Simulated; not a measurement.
# H_i (bond centre, by F) (0) in a 72-atom cell of NaLaF4 (P1), part 2 of 2

Wanted: the geometry of H_i (bond centre, by F) at charge 0 in NaLaF4 (P1), and the states that it brings. We take a cell of 72 host atoms with 1 H put in.

Plane-wave PAW DFT, PBEsol; relaxation and single points of a defect supercell.

So far: The starting structure; Geometry, PBEsol.

### 2. Geometry, PBEsol (continued)

Level of this step: plane-wave PAW DFT, PBEsol; relaxation of all atoms of a defect supercell.

Relaxation path:

| step | energy less that of the first step (eV) | largest force component (eV/Å) |
| --- | --- | --- |
| 1 | 0.0000 | 8.7420 |
| 2 | -1.2843 | 6.1797 |
| 3 | -3.3429 | 2.9297 |
| 4 | -4.1401 | 0.8469 |
| 5 | -4.4073 | 0.3997 |
| 6 | -4.5380 | 0.4131 |
| 7 | -4.6780 | 0.3991 |
| 8 | -4.7994 | 0.2716 |
| 9 | -4.8865 | 0.1622 |
| 10 | -4.9522 | 0.0898 |
| 11 | -4.9784 | 0.0868 |
| 12 | -4.9857 | 0.1332 |
| 13 | -4.9998 | 0.1177 |
| 14 | -5.0120 | 0.0568 |
| 15 | -5.0148 | 0.0661 |
| 16 | -5.0194 | 0.0518 |
| 17 | -5.0177 | 0.0551 |
| 18 | -5.0225 | 0.0101 |
| 19 | -5.0226 | 0.0110 |

Relaxation step 17 was tried and not accepted.

The atoms that moved most (Å, from the sites as typed, ahead of the random displacement, the mean shift of all atoms taken out):

| atom | dx | dy | dz | length |
| --- | --- | --- | --- | --- |
| H73 | 0.399 | -1.190 | 0.110 | 1.260 |
| Na1 | -0.060 | 0.685 | -0.953 | 1.175 |
| Na5 | 0.078 | 0.374 | -0.504 | 0.632 |
| F42 | 0.216 | -0.049 | -0.066 | 0.231 |
| F41 | -0.148 | -0.021 | 0.147 | 0.209 |
| F39 | -0.053 | 0.110 | 0.161 | 0.202 |
| F29 | -0.170 | -0.057 | -0.060 | 0.189 |
| F45 | -0.160 | 0.081 | 0.018 | 0.180 |

The largest force component ends at 0.0110 eV/Å, within the tolerance of 0.02 eV/Å. The energy fell by 5.02 eV, counted from the randomly displaced start.

Neighbours of H73 at the end:

| atom | distance (Å) |
| --- | --- |
| F39 | 2.292 |
| F42 | 2.293 |
| F29 | 2.334 |
| Na1 | 2.455 |
| Na6 | 2.477 |
| F70 | 2.814 |
| F53 | 2.861 |
| F58 | 2.861 |
| F61 | 2.903 |

### 3. Levels and charges at this geometry

Defect states can disperse in a cell of this size, so the energy is taken again at a 2×2×2 shifted mesh, on the relaxed structure. This run also reports how far each state near the gap is spread, and the spin density at the nuclei.

The sampling is now a 2×2×2 shifted mesh.

File q0_M1.point/input.yaml:

```yaml
crystal:
  checkpoint: "../q0_M1.relax.run"
  host: checkpoint
basis:
  ecutwfc: 420
  xc_grid: 2
hamiltonian:
  xc: pbesol
kpoints:
  mp_grid: { grid: [2, 2, 2], shift: [0.5, 0.5, 0.5] }
magnetization:
  spin_polarized: true
  initial_magnetization: 1
  spin_locking: { lock_magnetization: hard }
scf:
  occupations: { method: fermi_dirac, width: 0.01 }
  max_iter: 60
output:
  forces: true
  eigenvalues: true
  charged_corrections:
    epsilon: [[2.47, 0.0, 0.0], [0.0, 2.5, -0.05], [0.0, -0.05, 2.53]]
    static_epsilon: [[9.07, 0.02, -0.16], [0.02, 10.99, -3.19], [-0.16, -3.19, 13.51]]
    defect_position: [0.42166, 0.422529, 0.518846]
  eigenstates: { localisation: true }
  populations: true
  efg: {}
  band_densities: [{ bands: [v1, v1] }, { bands: [c1, c1] }]
  write_density: true
  write_potential: true
  volumetric_format: npy
checkpoint:
  read: "../q0_M1.relax.run"
  write: "../q0_M1.point.run"
  compress: false
  write_wavefunctions: false
  write_every: 100000
```

The run is started by

```
$ dft run input.yaml --threads 4 --pin off --max-ram 7536MiB --backend cpu --events-out ev --progress --plain --runs-dir out
```

Numbers of over 12 decimals in the logs are rounded to 6 here.

Log:

```text
[...]
crystal.checkpoint: the structure is that of <dir>, a `relax` run, at its step 19: its result, under pbesol at a charge of 0 e; 73 atoms read, 0 with a starting moment; crystal.structure_sha256 for this input is
La: projections on atomic orbitals take those of the free atom [Kr 4d10] 4f0 5s2 5p6 5d1 6s2, of charge +0.00 (hamiltonian.pseudopotentials.projection_atoms); the dataset's partial waves leave at most 1.9e-5 of an orbital's norm unspanned inside its sphere
La: output.efg is read without spin–orbit coupling, which moves field gradients at and beside such atoms by some per cent and up to a factor of two; PAW files take it under magnetization.noncollinear and magnetization.spin_orbit
[...]
Crystal: 73 atoms, lattice volume = 992.090 Å³
Basis set: ecut = 420 eV, 19377 PW (Γ), exchange–correlation on 144×144×144 points (8 copies of the dense FFT grid, shifted against one another)
Bands: 362, of which v1, the nominal top of the filled ones, is band 289 counted from 1 (288 counted from 0)
Symmetry: 1 space group operations
[...]
k-points: 4 of 8 (time reversal used)
[...]
Stability of the state it starts from, as read at its close in the collinear treatment: not read negative (Ritz values of 1 − χ₀K, real part plus size of imaginary part, from 1.0 to 1.2, by its mixing steps under no symmetry); [...]
Starting moments: Σ|m| = 1 μB on 73 of 73 sites; this step starts from the density that it was given
[...]
iter 1 solved again at ethr=8.24e-8 eV; its pass at ethr=3.10e-3 eV (dr2=4.75e-4 eV) is discarded
[...]
SCF iter   4: F=-130211.703177 eV  HF=-130211.703177 eV  |F-HF|=6.00e-9  |Δ(HF+E_count)|=   1.72e-7  Δρ=6.56e-7 (↑6.30e-7 ↓6.56e-7)  dr2=1.45e-8  dr2_m=4.67e-11  M=1.000 μB ∫|m|=1.026 μB  ethr=1.73e-11  ⟨swp⟩=7.5  Hψ=17118  notcnv=0
SCF 1 converged in 4 iterations: F = -130211.703177 eV  dr2 = 1.45e-8
[...]
SCF converged after 4 iterations
Magnetization: 1.0000 μB (289.0000 up, 288.0000 down)
Absolute magnetization: 1.0262 μB (∫|ρ↑−ρ↓|, with the PAW one-centre terms)
[...]
Per-site moments (μB) at R_I (Å): [(0.00315791, 0.925238), (-1.0579379488803577e-7, 0.931821), (2.661759860304827e-6, 0.936664), [... 70 left out ...]
Free energy (F): -130211.703177 eV
[...]
Internal energy: -130211.703177 eV  (E = F + TS)
E sigma→0 (E₀):  -130211.703177 eV
Fermi energy:    7.529631 (↑ 8.073221, ↓ 6.570836) eV
[...]
--- Forces (eV/Å), atoms counted from 1 ---
  atom   1  Na     0.00126125    -0.00383686     0.01098950
  atom   2  Na    -0.00125651     0.00047627     0.00587024
  [... 16 atoms left out ...]
  atom  19  La    -0.00479365     0.00244601     0.00209122
  [... 3 atoms left out ...]
  atom  23  La    -0.00281748    -0.00053472    -0.00017281
  [... 5 atoms left out ...]
  atom  29  F      0.00418033    -0.00167992    -0.00241293
  [... 5 atoms left out ...]
  atom  35  F     -0.00086842     0.00018144     0.00021056
  [... 3 atoms left out ...]
  atom  39  F      0.00155550     0.00002782     0.00168715
  [... 2 atoms left out ...]
  atom  42  F     -0.00176535     0.00238360     0.00332104
  [... 6 atoms left out ...]
  atom  49  F      0.00141511     0.00388454    -0.00577930
  [... 11 atoms left out ...]
  atom  61  F     -0.00260974    -0.00069830    -0.00187920
  [... 11 atoms left out ...]
  atom  73  H     -0.00041145     0.00103662     0.00002926
  max |Σ_I F_I| component: 6.16e-5 eV/Å
--- PAW observables at the nuclei: V_zz in 10²¹ V/m², potentials from the cell's mean, atoms counted from 1 ---
  atom   1  Na V_zz =    +1.041465   η = 0.7554   by run symmetry: allowed
            electrostatic potential = -980.434571 V   contact ρ = 5875.707036 e/Å³   contact ρ_s (e/Å³): all electrons +0.093709, valence +0.091587
  [... 34 lines on atoms farther from the defect left out ...]
  atom  19  La V_zz =    -6.026088   η = 0.4595   by run symmetry: allowed
[...]
atom  23  La V_zz =    -4.755064   η = 0.3040   by run symmetry: allowed
[...]
atom  29  F  V_zz =    +2.022676   η = 0.8700   by run symmetry: allowed
[...]
atom  35  F  V_zz =    -1.612855   η = 0.7107   by run symmetry: allowed
[...]
atom  39  F  V_zz =    +1.923899   η = 0.4746   by run symmetry: allowed
[...]
atom  42  F  V_zz =    +1.950329   η = 0.6515   by run symmetry: allowed
[...]
atom  49  F  V_zz =    -2.206326   η = 0.2529   by run symmetry: allowed
[...]
atom  61  F  V_zz =    -0.916476   η = 0.4922   by run symmetry: allowed
[...]
atom  73  H  V_zz =    +0.210123   η = 0.0859   by run symmetry: allowed
[...]
--- Band table (eV; the first three rows and the last of 8) ---
[...]
[... further k-points left out ...]
--- Löwdin populations: 73 sites ---
  site symbol       q [e]    m [muB]
     0     Na      8.2227     0.0130
     1     Na      8.2108     0.0000
  [... 16 atoms left out ...]
    18     La      9.8215     0.0025
  [... 3 atoms left out ...]
    22     La      9.8553     0.0020
  [... 5 atoms left out ...]
    28      F      7.4292     0.0217
  [... 5 atoms left out ...]
    34      F      7.4782     0.0001
  [... 3 atoms left out ...]
    38      F      7.4324     0.0237
  [... 2 atoms left out ...]
    41      F      7.4238     0.0237
  [... 6 atoms left out ...]
    48      F      7.4960     0.0027
  [... 11 atoms left out ...]
    60      F      7.4155     0.0033
  [... 11 atoms left out ...]
    72      H      0.9795     0.8596
  spilling = 0.002189 (of n_electrons = 577.000000)
--- Band densities, each state counted as filled ---
  window                                       electrons  max residual (eV)  cut levels
  bands: [v1, v1]                    1.000000 + 1.000000             1.6e-4           0
  bands: [c1, c1]                    1.000000 + 1.000000             1.7e-4           0
```

Wall time 99 s (4 threads of Intel Xeon 6975P-C (Granite Rapids), shared host); peak memory 6.7 GiB.

Under PBEsol at a 2×2×2 shifted mesh the largest force component on this structure is 0.01 eV/Å.

States next to the filling edge at the first k-point, on the run's own zero (eigenstates.tsv). The participation number counts the atoms that a state is spread over, of 73; bands count from 0.

| spin | band | energy (eV) | occupation | participation | largest share on | share |
| --- | --- | --- | --- | --- | --- | --- |
| down | 282 | 3.710 | 1.00 | 28.0 | F50 | 0.08 |
| down | 283 | 3.744 | 1.00 | 19.7 | F52 | 0.13 |
| down | 284 | 3.763 | 1.00 | 26.9 | F59 | 0.10 |
| down | 285 | 3.774 | 1.00 | 22.8 | F57 | 0.09 |
| down | 286 | 3.793 | 1.00 | 17.2 | F52 | 0.15 |
| down | 287 | 3.815 | 1.00 | 14.3 | F50 | 0.18 |
| down | 288 | 9.318 | 0.00 | 2.2 | H73 | 0.66 |
| down | 289 | 10.402 | 0.00 | 9.6 | La18 | 0.20 |
| down | 290 | 10.424 | 0.00 | 9.3 | La19 | 0.17 |
| down | 291 | 10.450 | 0.00 | 10.6 | La16 | 0.16 |
| down | 292 | 10.456 | 0.00 | 12.4 | La14 | 0.11 |
| up | 283 | 3.737 | 1.00 | 20.0 | F52 | 0.13 |
| up | 284 | 3.756 | 1.00 | 26.4 | F59 | 0.11 |
| up | 285 | 3.768 | 1.00 | 23.2 | F50 | 0.10 |
| up | 286 | 3.791 | 1.00 | 17.0 | F52 | 0.16 |
| up | 287 | 3.808 | 1.00 | 15.7 | F50 | 0.16 |
| up | 288 | 5.744 | 1.00 | 2.2 | H73 | 0.66 |
| up | 289 | 10.402 | 0.00 | 9.5 | La18 | 0.21 |
| up | 290 | 10.423 | 0.00 | 9.2 | La19 | 0.18 |
| up | 291 | 10.449 | 0.00 | 10.2 | La16 | 0.17 |
| up | 292 | 10.455 | 0.00 | 12.0 | La19 | 0.11 |
| up | 293 | 10.477 | 0.00 | 8.0 | La18 | 0.26 |

Under PBEsol at the first k-point of a 2×2×2 shifted mesh, the highest filled state is spin up, spread over 2 of 73 atoms, and the lowest empty one, 3.57 eV above it, is spin down, spread over 2 of 73 atoms.

Löwdin populations of the atoms near the centre, and their excess over far atoms of the same element, which can also hold differences between inequivalent host sites (the log counts sites from 0):

| atom | distance from the centre (Å) | electrons | excess |
| --- | --- | --- | --- |
| H73 | 1.26 | 0.979 | - |
| F39 | 1.42 | 7.432 | -0.030 |
| Na1 | 1.97 | 8.223 | 0.010 |
| F61 | 2.28 | 7.416 | -0.047 |
| F49 | 2.31 | 7.496 | 0.034 |
| La23 | 2.92 | 9.855 | 0.013 |
| La19 | 2.94 | 9.821 | -0.021 |
| F29 | 2.97 | 7.429 | -0.033 |

The largest moments in the atoms' spheres: H73 0.70, F39 0.03, F42 0.03, F29 0.03, F58 0.01, F70 0.00 μB.

Contact couplings A = (2/3) μ0 ge μB gN μN ρs / (2S h), for each element's most abundant magnetic isotope:

| atom | isotope | distance from the centre (Å) | contact spin density (e/Å³) | A (MHz) |
| --- | --- | --- | --- | --- |
| H73 | 1H | 1.26 | 2.06 | 1365.3 |
| F39 | 19F | 1.42 | 0.312 | 194.5 |
| F42 | 19F | 3.09 | 0.302 | 188.2 |
| F29 | 19F | 2.97 | 0.276 | 172.1 |
| F58 | 19F | 3.29 | 0.0421 | 26.3 |
| F70 | 19F | 4.07 | 0.0407 | 25.4 |
| F53 | 19F | 3.17 | 0.0359 | 22.4 |
| F61 | 19F | 2.28 | 0.0302 | 18.8 |
| Na1 | 23Na | 1.97 | 0.0937 | 16.4 |
| F65 | 19F | 3.48 | 0.0245 | 15.2 |

Spin density in the ab plane at fractional z = 0.519, through the centre, with atoms of La and F and H within 0.45 Å of it.

Values in e/Å³, 13 rows by 16 columns, each cell a mean:
```
0.00 0.00 0.00 0.00 0.00 0.00 0.00 0.00 0.00 0.00 0.00 0.00 0.00 0.00 0.00 0.00
0.00 0.00 0.00 0.00 0.00 0.00 0.00 0.00 0.00 0.00 0.00 0.00 0.00 0.00 0.00 0.00
0.00 0.00 0.00 0.00 0.00 0.00 0.00 0.00 0.00 0.00 0.00 0.00 0.00 0.00 0.00 0.00
0.00 0.00 0.00 0.00 0.00 0.00 0.00 0.01 0.00 0.00 0.00 0.00 0.00 0.00 0.00 0.00
0.00 0.00 0.00 0.00 0.01 0.02 0.01 0.00 0.00 0.00 0.00 0.00 0.00 0.00 0.00 0.00
0.00 0.00 0.00 0.01 0.08 0.25 0.09 0.01 0.00 0.00 0.00 0.00 0.00 0.00 0.00 0.00
0.00 0.00 0.00 0.01 0.13 0.52 0.15 0.01 0.00 0.00 0.00 0.00 0.00 0.00 0.00 0.00
0.00 0.00 0.00 0.00 0.03 0.07 0.03 0.00 0.00 0.00 0.00 0.00 0.00 0.00 0.00 0.00
0.00 0.00 0.00 0.00 0.00 0.00 0.00 0.00 0.00 0.00 0.00 0.00 0.00 0.00 0.00 0.00
0.00 0.00 0.00 0.00 0.00 0.00 0.00 0.00 0.00 0.00 0.00 0.00 0.00 0.00 0.00 0.00
0.00 0.00 0.00 0.00 0.00 0.00 0.00 0.00 0.00 0.00 0.00 0.00 0.00 0.00 0.00 0.00
0.00 0.00 0.00 0.00 0.00 0.00 0.00 0.00 0.00 0.00 0.00 0.00 0.00 0.00 0.00 0.00
0.00 0.00 0.00 0.00 0.00 0.00 0.00 0.00 0.00 0.00 0.00 0.00 0.00 0.00 0.00 0.00
```
Columns run along a (10.6 Å), rows up along b (9.8 Å). Atoms in or near the plane, at fractional coordinates: La at (0.50, 0.00), La at (0.00, 0.50), F at (0.49, 0.75), F at (0.99, 0.24), H at (0.34, 0.51).

Valence density in the ab plane at fractional z = 0.519, through the centre, with atoms of La and F and H within 0.45 Å of it. It is the smooth field of the valence electrons, not physical close to the nuclei.

Values in units of 1e0 e/Å³, 13 rows by 16 columns, each cell a mean:
```
1.7 0.5 0.2 0.2 0.5 0.4 0.5 1.4 1.5 0.7 0.1 0.1 0.3 1.1 0.1 0.5
0.6 0.4 0.4 0.4 0.4 0.3 0.1 0.4 0.5 0.1 0.1 0.1 0.5 1.8 0.2 0.2
0.1 0.2 0.4 0.3 0.1 0.1 0.2 2.5 2.8 0.2 0.0 0.0 0.0 0.2 0.2 0.1
0.1 0.2 0.5 0.2 0.0 0.0 0.2 3.9 4.4 0.3 0.0 0.0 0.1 0.5 0.8 0.2
0.2 0.2 0.3 0.1 0.0 0.0 0.1 0.2 0.2 0.1 0.1 0.1 0.0 0.2 0.4 0.2
1.3 0.6 0.1 0.0 0.1 0.3 0.1 0.0 0.1 0.1 0.1 0.1 0.0 0.1 0.3 1.1
1.5 1.0 0.1 0.0 0.1 0.6 0.2 0.1 0.6 0.4 0.1 0.1 0.2 0.2 0.5 1.5
1.0 0.4 0.1 0.0 0.0 0.1 0.1 0.2 0.9 0.6 0.3 0.3 0.5 0.5 0.2 0.8
0.6 0.1 0.0 0.0 0.0 0.0 0.0 0.0 0.1 0.2 0.5 0.4 0.2 0.1 0.1 0.6
5.6 0.4 0.0 0.0 0.0 0.3 0.3 0.1 0.0 0.2 0.4 0.2 0.1 0.0 0.3 4.7
1.6 0.2 0.0 0.0 0.1 0.4 0.6 0.2 0.1 0.3 0.5 0.2 0.0 0.0 0.1 1.4
0.1 0.0 0.1 0.1 0.0 0.1 0.2 0.6 0.7 0.3 0.2 0.1 0.0 0.0 0.0 0.1
0.3 0.1 0.0 0.1 0.1 0.1 0.5 1.5 1.6 0.9 0.1 0.0 0.0 0.0 0.0 0.1
```
Columns run along a (10.6 Å), rows up along b (9.8 Å). Atoms in or near the plane, at fractional coordinates: La at (0.50, 0.00), La at (0.00, 0.50), F at (0.49, 0.75), F at (0.99, 0.24), H at (0.34, 0.51).

Electrostatic potential energy in the ab plane at fractional z = 0.519, through the centre, with atoms of La and F and H within 0.45 Å of it. With pseudopotentials it is smooth inside the atoms' cores, unlike the true potential.

Ten even steps from '_' (-34 eV) to '@' (12 eV), each cell a mean:
```
****%%@@@@%%@@@@@@@@@@%%==____..__::**%%@@@@@@%%####%%@@@@@@
++++%%%%%%##%%%%%%%%@@%%##--..__::++%%@@@@@@%%##====##%%@@%%
%%%%%%##****##%%%%@@@@@@%%##****##%%@@@@@@@@%%##----##%%@@@@
@@@@%%##**++**%%%%@@@@@@@@@@%%%%@@@@@@@@@@@@@@%%####%%@@@@@@
@@@@%%%%##**##%%@@@@@@@@@@%%==--##@@@@@@@@@@@@@@@@@@@@@@@@@@
@@@@@@%%%%%%%%%%@@@@@@@@@@==____--@@@@@@@@@@@@@@@@@@@@@@@@@@
@@@@@@@@%%@@@@@@@@@@@@@@@@**..__++@@@@@@@@@@@@@@@@@@%%%%@@@@
@@@@@@@@%%@@@@@@@@@@@@@@@@@@####@@@@@@@@@@@@@@@@@@@@%%%%@@@@
##%%%%@@@@@@@@@@@@@@@@@@@@@@@@@@@@@@@@@@@@@@@@@@@@@@@@@@%%%%
--==**%%@@@@@@@@@@@@@@@@@@@@@@@@@@@@@@@@@@@@@@@@@@@@@@%%**==
____--##%%@@@@@@@@%%**%%@@@@@@@@@@@@@@@@@@@@@@@@@@@@%%**::__
==__..++%%@@@@@@@@++..##@@@@@@@@@@@@@@@@@@@@@@@@@@@@%%++__..
::__..**%%@@@@@@@@%%**%%@@@@@@%%##%%@@@@@@@@@@@@@@@@%%++..__
__..++##@@@@@@@@@@@@@@@@@@@@@@%%**##%%%%##%%%%%%%%@@%%##==..
****%%%%@@@@@@@@@@@@@@@@@@@@@@@@%%%%##****##%%%%@@@@@@%%##**
%%%%@@@@@@@@@@@@@@@@@@@@@@@@@@@@@@%%##**++**##%%@@@@@@@@@@%%
==##@@@@@@@@@@@@@@@@@@@@@@@@@@@@@@%%####**##%%@@@@@@@@@@%%==
__--@@@@@@@@@@@@@@@@@@@@@@@@@@@@@@@@%%%%%%%%%%@@@@@@@@@@++__
__==@@@@@@@@@@@@@@@@@@%%@@@@@@@@@@@@@@%%@@@@@@@@@@@@@@@@**..
##@@@@@@@@@@@@@@@@@@@@%%@@@@@@@@@@@@@@%%@@@@@@@@@@@@@@@@@@##
@@@@@@@@@@@@@@@@@@@@@@@@@@%%%%##%%%%@@@@@@@@@@@@@@@@@@@@@@@@
@@@@@@@@@@@@@@@@@@@@@@@@%%**----==##%%@@@@@@@@@@@@@@@@@@@@@@
@@@@@@@@@@@@@@@@@@@@@@%%++..______--##%%@@@@@@@@@@@@@@@@@@@@
@@@@@@@@@@@@@@@@@@@@@@##==__..==__..**%%@@@@@@@@@@@@@@@@@@@@
```
Columns run along a (10.6 Å; values clipped at the 3rd and 97th percentile), rows up along b (9.8 Å). Atoms in or near the plane, at fractional coordinates: La at (0.50, 0.00), La at (0.00, 0.50), F at (0.49, 0.75), F at (0.99, 0.24), H at (0.34, 0.51).

From the caveats of place-levels on the PBEsol run of this state at a 2×2×2 shifted mesh, each cut to its opening words:

- charge 0 (1 μB): its displacements don't fall off away from the defect: farther atoms stand 0.075 Å off the host's places
- charge 0 (1 μB): flagged: stability check not made

### 4. What came out

```
charge                                                                 : 0
total moment                                                           : 1.00 μB, locked in the input
energy gained in the first finished relaxation of this state as set up : 5.02 eV, from the start as set up
largest displacement from the places given at the start                : 1.26 Å
neighbours of H73                                                      : F 2.29, F 2.29, F 2.33, Na 2.45, Na 2.48, F 2.81, F 2.86, F 2.86 Å
highest filled state at the first k-point                              : spin up, spread over 2 of 73 atoms
lowest empty state at the first k-point                                : 3.57 eV above it, spin down, spread over 2 of 73 atoms
largest moment in an atom's sphere                                     : 0.70 μB on H73
largest contact hyperfine coupling                                     : 1365 MHz (1H, H73)
```

**Reading.** At charge 0 the cell relaxes by 5.02 eV from its start (a figure that depends in part on that start) in its first finished relaxation; after the last one (PBEsol) atoms stand up to 1.26 Å from the places given at the start; at the first k-point the highest filled state is spread over 2 of 73 atoms and the lowest empty one lies 3.57 eV above it. place-levels (PBEsol) holds charge 0 at 1 μB, and puts (+1/0) at 5.53 eV (no change of the lowest state) and (0/−1) at 4.40 eV (no change of the lowest state) above the valence top, with a gap of 6.55 eV. The energy fell by 5.023 eV from the randomly displaced start; against the sites as typed, H73 ends farthest off, by 1.26 Å, once the mean shift is taken out. H73 ends 1.26 Å from where it was put, so the defect's name tells the start alone. What this leaves open: PBEsol makes the gap too small and tends to spread out bound carriers; spin–orbit coupling, which can matter with heavy atoms, is left out.

[Logs are printed without paths, hosts, clocks, repeated set-up lines and the standing remarks that a program may print on its own settings, such as how far it seeks lower states.]

[Hosts, paths, dates, database ids (printed as entryN), source tags and the programs' standing remarks are cut or masked in the printed files.]

[A defect's name tells the site on which it was built; relaxed atoms can leave that site.]

[For some hosts the program warned that the k-mesh of the response run may be too coarse for force constants and the static dielectric constant; such warnings are not shown here.]
